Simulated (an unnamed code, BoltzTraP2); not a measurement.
**NaH: band edges, effective masses and transport**

Aim: where do the bands of NaH have their extrema, how heavy are electrons and holes, and what Seebeck coefficient follows?

Method: DFT PBEsol, scalar-relativistic, plane waves, PAW, in the unnamed code.

## (1) The starting structure

The structure is cubic, space group Fm-3m (No. 225). The conventional cell has a = 4.880 Å, b = 4.880 Å, c = 4.880 Å, α = 90.00°, β = 90.00°, γ = 90.00°. Na has 6 H at 2.44 Å nearest. H has 6 Na at 2.44 Å nearest. Farther neighbours are not listed.

## (2) A first look on a coarse mesh

A cheap first run: it tells metal from semiconductor and sets the mesh and the occupations of what follows.

File input.yaml:

```yaml
crystal:
  lattice:
    - [0.0, 2.44, 2.44]
    - [2.44, 0.0, 2.44]
    - [2.44, 2.44, 0.0]
  atoms:
    - { symbol: Na, position: [0.0, 0.0, 0.0] }
    - { symbol: H, position: [0.5, 0.5, 0.5] }
kpoints:
  mp_grid: { grid: [6, 6, 6] }
hamiltonian:
  xc: pbesol
scf:
  occupations: { method: gaussian, width: 0.1 }
output:
  forces: true
  stress: true
  eigenvalues: true
```

Command:

```bash
dft run input.yaml --threads 2 --pin off --max-ram 5120MiB --backend cpu --events-out ev --progress --plain --runs-dir out
```

Numbers of over 12 decimals in the logs are rounded to 6 here.

Output:

```text
Engine: dft, aarch64-unknown-linux-gnu
Pseudopotentials: kind: paw
Pseudopotential: Na, paw, valence charge 9, recommended cutoff 420 eV (normal), Na.paw
Pseudopotential: H, paw, valence charge 1, recommended cutoff 420 eV (normal), H.paw
Functional definition: PBEsol
  exchange = pbesol_x
  correlation = pbesol_c
Crystal: 2 atoms, lattice volume = 29.054 Å³
Basis set: ecut = 420 eV, 537 PW (Γ), exchange–correlation on 48×48×48 points (8 copies of the dense FFT grid, shifted against one another)
Bands: 9, of which v1, the nominal top of the filled ones, is band 5 counted from 1 (4 counted from 0)
Symmetry: 48 space group operations
Space group: Fm-3m (ITA 225), of the structure as read, at distance tolerance 3.1e-5 Å
k-points: 16 of 216
Non-local potential: Na, projectors of the file, l = 0: 3, l = 1: 2, l = 2: 1
Non-local potential: H, projectors of the file, l = 0: 2, l = 1: 1
PAW form: soft (Blöchl's): semilocal exchange-correlation on the pseudo side does not see the compensation charge
PAW frozen core: Na, regenerated for the run's functional, and the local potential with it (the file was generated under x = pbe(κ = 0.804, μ = 0.219515), c = pbe(β = 0.066725))
PAW one-centre angular grid: Na, 110 points (default); XC on 64 Gauss nodes
PAW one-centre angular grid: H, 110 points (default); XC on 64 Gauss nodes
Initial density: superposition of atomic densities (neutral atoms: chi_scale 0, normalization atom), corrected by the library's trained network
Initial wavefunctions: pseudopotential atomic-orbital guess
Functional: x = pbesol(κ = 0.804, μ = 0.123457), c = pbesol(β = 0.046)
SCF iter   1: F=—  HF=-1491.908816 eV  |F-HF|=—  |Δ(HF+E_count)|=         —  Δρ=6.36e-3  dr2=1.02e-2  ethr=1.77e-3  ⟨swp⟩=5.0  Hψ=909  notcnv=0
preconditioner: auto → none  [insulator: Δε(μ)=3.469 eV  Ē_g=10.743 eV  σ=0.100 eV  W_gap=1.00  n_scr=8 (ndim 8)  ℏωp=9.7 eV  f_vac=0.000  D(μ)=0.00/eV (n_scr^D=0)  ε∞_Penn≈1.8]
SCF iter   2: F=—  HF=-1491.904907 eV  |F-HF|=—  |Δ(HF+E_count)|=   3.91e-3  Δρ=1.79e-3  dr2=8.42e-4  ethr=1.02e-4  ⟨swp⟩=1.0  Hψ=272  notcnv=0
SCF iter   3: F=—  HF=-1491.904638 eV  |F-HF|=—  |Δ(HF+E_count)|=   2.69e-4  Δρ=7.65e-5  dr2=1.06e-6  ethr=8.42e-6  ⟨swp⟩=1.9  Hψ=158  notcnv=0
SCF iter   4: F=—  HF=-1491.904634 eV  |F-HF|=—  |Δ(HF+E_count)|=   3.58e-6  Δρ=2.18e-5  dr2=7.31e-8  ethr=1.06e-8  ⟨swp⟩=2.0  Hψ=164  notcnv=0
iter 5 did not close the SCF: its close was put off for the readings that it lacked (scf_convergence_deferred on its scf_iter line)
SCF iter   5: F=-1491.904634 eV  HF=-1491.904634 eV  |F-HF|=8.72e-10  |Δ(HF+E_count)|=   2.76e-7  Δρ=4.15e-6  dr2=3.70e-9  ethr=7.31e-10  ⟨swp⟩=3.0  Hψ=224  notcnv=0
SCF iter   6: F=-1491.904634 eV  HF=-1491.904634 eV  |F-HF|=1.80e-11  |Δ(HF+E_count)|=  1.59e-11  Δρ=4.25e-7  dr2=1.32e-11  ethr=3.70e-11  ⟨swp⟩=1.3  Hψ=433  notcnv=0
SCF 1 converged in 6 iterations: F = -1491.904634 eV  dr2 = 1.32e-11
  greatest PAW one-centre occupation: 0.999 electrons in one spin orbital (limit 2), on the Na atom at site 0 (counted from 0), in its partial waves of l = 0
SCF converged after 6 iterations
Free energy (F): -1491.904634 eV
Harris-Foulkes:  -1491.904634 eV  (|F-HF|=1.80e-11)
Internal energy: -1491.904634 eV  (E = F + TS)
E sigma→0 (E₀):  -1491.904634 eV
Fermi energy:    2.437936 eV
--- Per-component energies (eV) ---
  E_band       = -227.850578
  E_kinetic    = 133.529190
  E_local      = -1338.196064  (includes V_loc(G=0)·N_el)
  E_nonlocal   = 117.198069
  E_hartree    = 479.959249
  E_xc         = -47.033685
  E_vxc        = -60.903954  (∫ρ·V_xc dr)
  E_paw        = -253.795696  (= ΣΔE_a)
  E_vpaw       = -39.395188  (= ΣTr[D̂ρ^β])
  E_aug_tail   = -0.001164  (compensation charges beyond the density's cutoff)
  E_ewald      = -583.619228
  E_core_change = 0.054694  (= ΣΔE_core)
  E_smearing   = -0.000000  (= −TS)
  E_closure    = 0.000000  (closes the sum)
  Σ components = -1491.904634   (vs F -1491.904634, Δ=0.00e0)
--- Forces (eV/Å), atoms counted from 1 ---
  atom   1  Na    -0.00000000     0.00000000     0.00000000
  atom   2  H      0.00000000    -0.00000000     0.00000000
  max |Σ_I F_I| component: 1.26e-30 eV/Å
--- Stress (GPa, compression-positive) ---
       -1.185671       0.000000       0.000000
        0.000000      -1.185671       0.000000
        0.000000      -0.000000      -1.185671
  P = ⅓ Tr σ = -1.1857 GPa (-11.857 kbar)
--- Band table (eV; the first three rows and the last of 16) ---
  k-point 0: bands = ["-49.3119", "-21.3595", "-21.3595", "-21.3595", "-2.9311", "10.8628", "15.8587", "15.8587", "15.8587"]
  k-point 1: bands = ["-49.3104", "-21.3815", "-21.3622", "-21.3622", "-2.4663", "9.3151", "12.6536", "14.7950", "14.7950"]
  k-point 2: bands = ["-49.3074", "-21.4250", "-21.3674", "-21.3674", "-1.2178", "6.0487", "11.4240", "13.9908", "13.9908"]
  k-point 15: bands = ["-49.3039", "-21.4253", "-21.4012", "-21.3905", "0.6525", "5.6621", "7.5108", "9.0996", "15.2261"]
```

Wall time 0.29 s (2 threads of Arm Neoverse V2, shared host); peak memory 0.24 GiB.

A gap read on the k-mesh alone can miss the band edges.

This step gave:

```
free energy                         : -1491.9046 eV
pressure                            : -1.186 GPa
energy per atom                     : -745.9523 eV
volume per atom                     : 14.53 Å³
VBM k                               : 0.1667, -0.5, -0.3333
CBM k                               : 0, 0, -0.5
gap on the ground-state mesh        : 3.568 eV
direct gap on the ground-state mesh : 4.405 eV
```

The cell starts stretched (-1.2 GPa), and the mesh shows a gap of 3.57 eV.

## (3) Relaxing the structure

Gaps and masses hang on the geometry, which is therefore relaxed at this level first.

input.yaml, the sections that differ from step 2:

```yaml
kpoints:
  mp_grid: { grid: [8, 8, 8] }
scf:
  occupations: { method: gaussian, width: 0.02 }
output:
  forces: true
  stress: true
  eigenvalues: true
  write_density: true
  write_potential: true
  elf: true
  volumetric_format: npy
relax:
  adjacent_minimum: "off"
  f_tol: 0.005
  max_steps: 80
  cell: { stress_tol: 0.05 }
# crystal, hamiltonian: as in step 2
```

Output:

```text
[...]
Crystal: 2 atoms, lattice volume = 29.054 Å³
Basis set: ecut = 420 eV, 537 PW (Γ), exchange–correlation on 48×48×48 points (8 copies of the dense FFT grid, shifted against one another)
Bands: 9, of which v1, the nominal top of the filled ones, is band 5 counted from 1 (4 counted from 0)
Symmetry: 48 space group operations
[...]
k-points: 29 of 512
[...]
SCF iter   1: F=—  HF=-1491.908769 eV  |F-HF|=—  |Δ(HF+E_count)|=         —  Δρ=6.35e-3  dr2=1.02e-2  ethr=1.77e-3  ⟨swp⟩=5.9  Hψ=1743  notcnv=0
[...]
SCF iter   6: F=-1491.904580 eV  HF=-1491.904580 eV  |F-HF|=3.05e-11  |Δ(HF+E_count)|=  9.55e-10  Δρ=4.61e-7  dr2=1.69e-11  ethr=3.01e-11  ⟨swp⟩=4.0  Hψ=1124  notcnv=0
SCF 1 converged in 6 iterations: F = -1491.904580 eV  dr2 = 1.69e-11
[...]
relax step   1: F+E_penalty+E_count = -1491.90458029 eV  Δ(F+E_penalty+E_count) = +0.000e0 eV  max|allowed force component| = 5.444e-31 eV/Å  Δτ_max = 0.0000 Å  P = -1.186 GPa  Ω = 29.054 Å³  (6 SCF iters, accepted)
Crystal: 2 atoms, lattice volume = 27.773 Å³
[...]
iter 1 solved again at ethr=1.92e-5 eV; its pass at ethr=3.10e-3 eV (dr2=1.92e-3 eV) is discarded
[...]
SCF iter   4: F=-1491.910799 eV  HF=-1491.910799 eV  |F-HF|=1.18e-7  |Δ(HF+E_count)|=   1.07e-6  Δρ=2.94e-5  dr2=1.16e-7  ethr=2.00e-9  ⟨swp⟩=9.5  Hψ=1786  notcnv=0
SCF 2 converged in 4 iterations: F = -1491.910799 eV  dr2 = 1.16e-7
relax step   2: F+E_penalty+E_count = -1491.91079926 eV  Δ(F+E_penalty+E_count) = -6.219e-3 eV  max|allowed force component| = 3.081e-31 eV/Å  Δτ_max = 0.0000 Å  P = -0.218 GPa  Ω = 27.773 Å³  energy of the carried Pulay correction = +4.689e-4 eV  (4 SCF iters, dr2 threshold 2.00e-7 eV, accepted)
Crystal: 2 atoms, lattice volume = 27.499 Å³
[...]
SCF iter   4: F=-1491.911075 eV  HF=-1491.911075 eV  |F-HF|=1.02e-8  |Δ(HF+E_count)|=   7.25e-8  Δρ=9.60e-6  dr2=1.18e-8  ethr=1.19e-9  ⟨swp⟩=7.3  Hψ=1213  notcnv=0
SCF 3 converged in 4 iterations: F = -1491.911075 eV  dr2 = 1.18e-8
relax step   3: F+E_penalty+E_count = -1491.91107536 eV  Δ(F+E_penalty+E_count) = -2.761e-4 eV  max|allowed force component| = 1.676e-30 eV/Å  Δτ_max = 0.0000 Å  P = +0.017 GPa  Ω = 27.499 Å³  energy of the carried Pulay correction = +5.718e-4 eV  (4 SCF iters, dr2 threshold 1.19e-7 eV, accepted)
[...]
SCF iter   4: F=-1491.910587 eV  HF=-1491.910587 eV  |F-HF|=4.14e-11  |Δ(HF+E_count)|=   7.40e-9  Δρ=3.30e-7  dr2=8.86e-12  ethr=1.00e-12  ⟨swp⟩=3.9  Hψ=1103  notcnv=0
SCF 4 converged in 4 iterations: F = -1491.910587 eV  dr2 = 8.86e-12
relax step   4: F+E_penalty+E_count = -1491.91058748 eV  Δ(F+E_penalty+E_count) = +4.879e-4 eV  max|allowed force component| = 1.685e-30 eV/Å  Δτ_max = 0.0000 Å  P = +0.005 GPa  Ω = 27.499 Å³  stress off target by 5.40e-3 GPa  SCF on the basis re-selected at this cell (its energy is not comparable with the rows above)  (4 SCF iters)
basis re-selected at this cell: Δ(F+E_penalty+E_count) = +4.879e-4 eV, ΔP = -0.011 GPa vs the last step (what re-selecting the basis moved, of the pressure what is left beyond the Pulay correction that the steps carried, after the strain that the cell walked since its last selection, with what the two solves' SCF thresholds leave and, on support functions, any second-order correction that the steps lacked; it is no m [...]
SCF converged after 4 iterations
Free energy (F): -1491.910587 eV
[...]
Internal energy: -1491.910587 eV  (E = F + TS)
E sigma→0 (E₀):  -1491.910587 eV
Fermi energy:    2.781183 eV
[...]
--- Stress (GPa, compression-positive) ---
        0.005400       0.000000       0.000000
        0.000000       0.005400       0.000000
        0.000000       0.000000       0.005400
  P = ⅓ Tr σ = 0.0054 GPa (0.054 kbar)
--- Band table (eV; the first three rows and the last of 29) ---
[...]
--- Relaxed structure (3 steps of the walk, 3 accepted, 1 SCFs on fresh bases) ---
  F+E_penalty+E_count = -1491.91058748 eV   max|allowed force component| = 1.685e-30 eV/Å   (the final SCF, on the basis selected at the relaxed cell)
  cell:  # Å, volume = 27.4993 Å³
    - [0, 2.395689, 2.395689]
    - [2.395689, 0, 2.395689]
    - [2.395689, 2.395689, 0]
  atoms:
    - { symbol: Na, position: [0, 0, 0] }
    - { symbol: H, position: [0.500000, 0.500000, 0.500000] }
```

It took 1.3 s on 2 threads; peak memory 0.26 GiB; 2.3 s of CPU time.

Relaxation path:

```
step  energy less that of the first step (eV)  largest force component (eV/Å)  pressure (GPa)  volume (Å³)
   1                                   0.0000                          0.0000           -1.19        29.05
   2                                  -0.0062                          0.0000           -0.22        27.77
   3                                  -0.0065                          0.0000            0.02        27.50
  4*                                  -0.0060                          0.0000            0.01        27.50
```

Relaxation steps marked * repeat the geometry before them on a plane-wave basis chosen anew for their cell, so energy and pressure can jump there.

The run keeps the 48 symmetry operations that it works with, so distortions that break them were not tested.

```csv
"conventional cell, symmetrised",before,after,change
a (Å),4.880,4.791,-1.8 %
b (Å),4.880,4.791,-1.8 %
c (Å),4.880,4.791,-1.8 %
volume (Å³/atom),14.53,13.75,-5.3 %
```

Final coordinates:

```xyz
2
Lattice="0.0000 2.3957 2.3957 2.3957 0.0000 2.3957 2.3957 2.3957 0.0000" Properties=species:S:1:pos:R:3 pbc="T T T"
Na    0.0000    0.0000    0.0000
H     2.3957    2.3957    2.3957
```

Numbers from this step:

- free energy: -1491.9106 eV
- pressure: 0.005400 GPa
- energy per atom: -745.9553 eV
- volume per atom: 13.75 Å³
- VBM k: 0.25, -0.5, -0.25
- gap on the ground-state mesh: 3.607 eV
- direct gap on the ground-state mesh: 4.518 eV

ELF in the ac plane of the conventional cell at fractional y = 0.000, with atoms of Na and H within 0.2 Å of it. It is the smooth field of the valence electrons, not physical close to the nuclei.

Values, 14 rows by 14 columns, each cell a mean:
```
0.43 0.57 0.28 0.09 0.67 0.99 1.00 1.00 1.00 0.91 0.29 0.12 0.49 0.49
0.53 0.41 0.11 0.09 0.59 0.95 0.99 0.99 0.98 0.83 0.26 0.05 0.27 0.49
0.14 0.07 0.03 0.07 0.32 0.59 0.67 0.68 0.65 0.46 0.14 0.03 0.05 0.12
0.29 0.29 0.22 0.10 0.07 0.09 0.09 0.10 0.09 0.07 0.06 0.14 0.26 0.29
0.91 0.88 0.68 0.22 0.03 0.11 0.28 0.33 0.21 0.05 0.07 0.46 0.83 0.91
1.00 1.00 0.88 0.29 0.07 0.41 0.57 0.54 0.52 0.21 0.09 0.65 0.98 1.00
1.00 1.00 0.91 0.29 0.14 0.53 0.43 0.31 0.54 0.33 0.10 0.68 0.99 1.00
1.00 1.00 0.91 0.29 0.12 0.49 0.49 0.43 0.57 0.28 0.09 0.67 0.99 1.00
0.99 0.98 0.83 0.26 0.05 0.27 0.49 0.53 0.41 0.11 0.09 0.59 0.95 0.99
0.68 0.65 0.46 0.14 0.03 0.05 0.12 0.14 0.07 0.03 0.07 0.32 0.59 0.67
0.10 0.09 0.07 0.06 0.14 0.26 0.29 0.29 0.29 0.22 0.10 0.07 0.09 0.09
0.33 0.21 0.05 0.07 0.46 0.83 0.91 0.91 0.88 0.68 0.22 0.03 0.11 0.28
0.54 0.52 0.21 0.09 0.65 0.98 1.00 1.00 1.00 0.88 0.29 0.07 0.41 0.57
0.31 0.54 0.33 0.10 0.68 0.99 1.00 1.00 1.00 0.91 0.29 0.14 0.53 0.43
```
Columns run along a (4.8 Å), rows up along c (4.8 Å), edges of the conventional cell, whose origin can differ from the input's. Atoms in or near the plane, at fractional coordinates: Na at (0.00, 0.00), Na at (0.50, 0.50), H at (0.50, 0.00), H at (0.00, 0.50).

Electrostatic potential energy in the ac plane of the conventional cell at fractional y = 0.000, with atoms of Na and H within 0.2 Å of it. With pseudopotentials it is smooth inside the atoms' cores, unlike the true potential.

Values in eV, 14 rows by 14 columns, each cell a mean:
```
-59 -36  -6   2   5   4 -15 -26  -2   5   4   0 -18 -53
-23 -10   0   3   5   5   4   2   4   5   4   2  -4 -18
 -1   1   3   4   5   5   5   5   5   5   5   3   2   0
  4   4   4   4   4   3   2   2   3   4   4   5   4   4
  5   5   5   4   3   0  -6  -7  -3   1   4   5   5   5
 -6   3   5   4   1 -10 -36 -43 -21  -3   3   5   4  -2
-41  -6   5   4  -1 -23 -59 -61 -43  -7   2   5   2 -26
-26  -2   5   4   0 -18 -53 -59 -36  -6   2   5   4 -15
  2   4   5   4   2  -4 -18 -23 -10   0   3   5   5   4
  5   5   5   5   3   2   0  -1   1   3   4   5   5   5
  2   3   4   4   5   4   4   4   4   4   4   4   3   2
 -7  -3   1   4   5   5   5   5   5   5   4   3   0  -6
-43 -21  -3   3   5   4  -2  -6   3   5   4   1 -10 -36
-61 -43  -7   2   5   2 -26 -41  -6   5   4  -1 -23 -59
```
Columns run along a (4.8 Å; values clipped at the 3rd and 97th percentile), rows up along c (4.8 Å), edges of the conventional cell, whose origin can differ from the input's. Atoms in or near the plane, at fractional coordinates: Na at (0.00, 0.00), Na at (0.50, 0.50), H at (0.50, 0.00), H at (0.00, 0.50).

Valence density in the ac plane of the conventional cell at fractional y = 0.000, with atoms of Na and H within 0.2 Å of it. It is the smooth field of the valence electrons, not physical close to the nuclei.

Ten steps, logarithmic in the rise over the least value, from '0' (0 e/Å³) to '9' (18 e/Å³), each cell a mean:
```
97200133210158
53000112100025
10000000000001
00000000000000
11000023100001
22100378510012
42101599830023
32101589720013
21000255300011
00000011000000
00000000000000
31000011100002
85100122210037
98300234210159
```
Columns run along a (4.8 Å), rows up along c (4.8 Å), edges of the conventional cell, whose origin can differ from the input's. Atoms in or near the plane, at fractional coordinates: Na at (0.00, 0.00), Na at (0.50, 0.50), H at (0.50, 0.00), H at (0.00, 0.50).

## (4) Tighter thresholds

The runs that follow take small differences, which need a base closer to rest than an ordinary relaxation gives.

File input.yaml:

```yaml
crystal:
  lattice:
    - [0.0, 2.3956887567, 2.3956887567]
    - [2.3956887567, 0.0, 2.3956887567]
    - [2.3956887567, 2.3956887567, 0.0]
  atoms:
    - { symbol: Na, position: [0.0, 0.0, 0.0] }
    - { symbol: H, position: [0.5, 0.5, 0.5] }
kpoints:
  mp_grid: { grid: [8, 8, 8] }
hamiltonian:
  xc: pbesol
scf:
  occupations: { method: fixed }
output:
  forces: true
  stress: true
  eigenvalues: true
relax:
  adjacent_minimum: "off"
  f_tol: 0.001
  max_steps: 60
  cell: { stress_tol: 0.01 }
```

Output:

```text
[...]
Crystal: 2 atoms, lattice volume = 27.499 Å³
Basis set: ecut = 420 eV, 537 PW (Γ), exchange–correlation on 48×48×48 points (8 copies of the dense FFT grid, shifted against one another)
Bands: 9, of which v1, the nominal top of the filled ones, is band 5 counted from 1 (4 counted from 0)
Symmetry: 48 space group operations
[...]
k-points: 29 of 512
[...]
P = ⅓ Tr σ = 0.0054 GPa (0.054 kbar)
--- Band table (eV; the first three rows and the last of 29) ---
[...]
--- Relaxed structure (1 steps of the walk, 1 accepted, 1 SCFs on fresh bases) ---
[...]
cell:  # Å, volume = 27.4993 Å³
    - [0.0, 2.3956887567, 2.3956887567]
    - [2.3956887567, 0.0, 2.3956887567]
    - [2.3956887567, 2.3956887567, 0.0]
  atoms:
    - { symbol: Na, position: [0.0, 0.0, 0.0] }
    - { symbol: H, position: [0.5, 0.5, 0.5] }
[key lines of the parts left out:]
SCF converged after 4 iterations
Free energy (F): -1491.910587 eV
Fermi energy:    0.977834 eV
```

The job ended after 0.67 s (2 threads; peak memory 0.25 GiB; 1.1 s of CPU time).

Little changed from the start: no atom moved by 0.005 Å and no cell edge by 0.1 %.

This step gave:

```yaml
pressure: 0.005401 GPa
```

(Part 1 of 3 ends here.)

[Launcher and loader lines and one remark on files are left out of these logs.]

[Logs are printed without paths, hosts, clocks, repeated set-up lines and the standing remarks that a program may print on its own settings, such as how far it seeks lower states.]

[Hosts, paths, dates, database ids (printed as entryN), source tags and the programs' standing remarks are cut or masked in the printed files.]
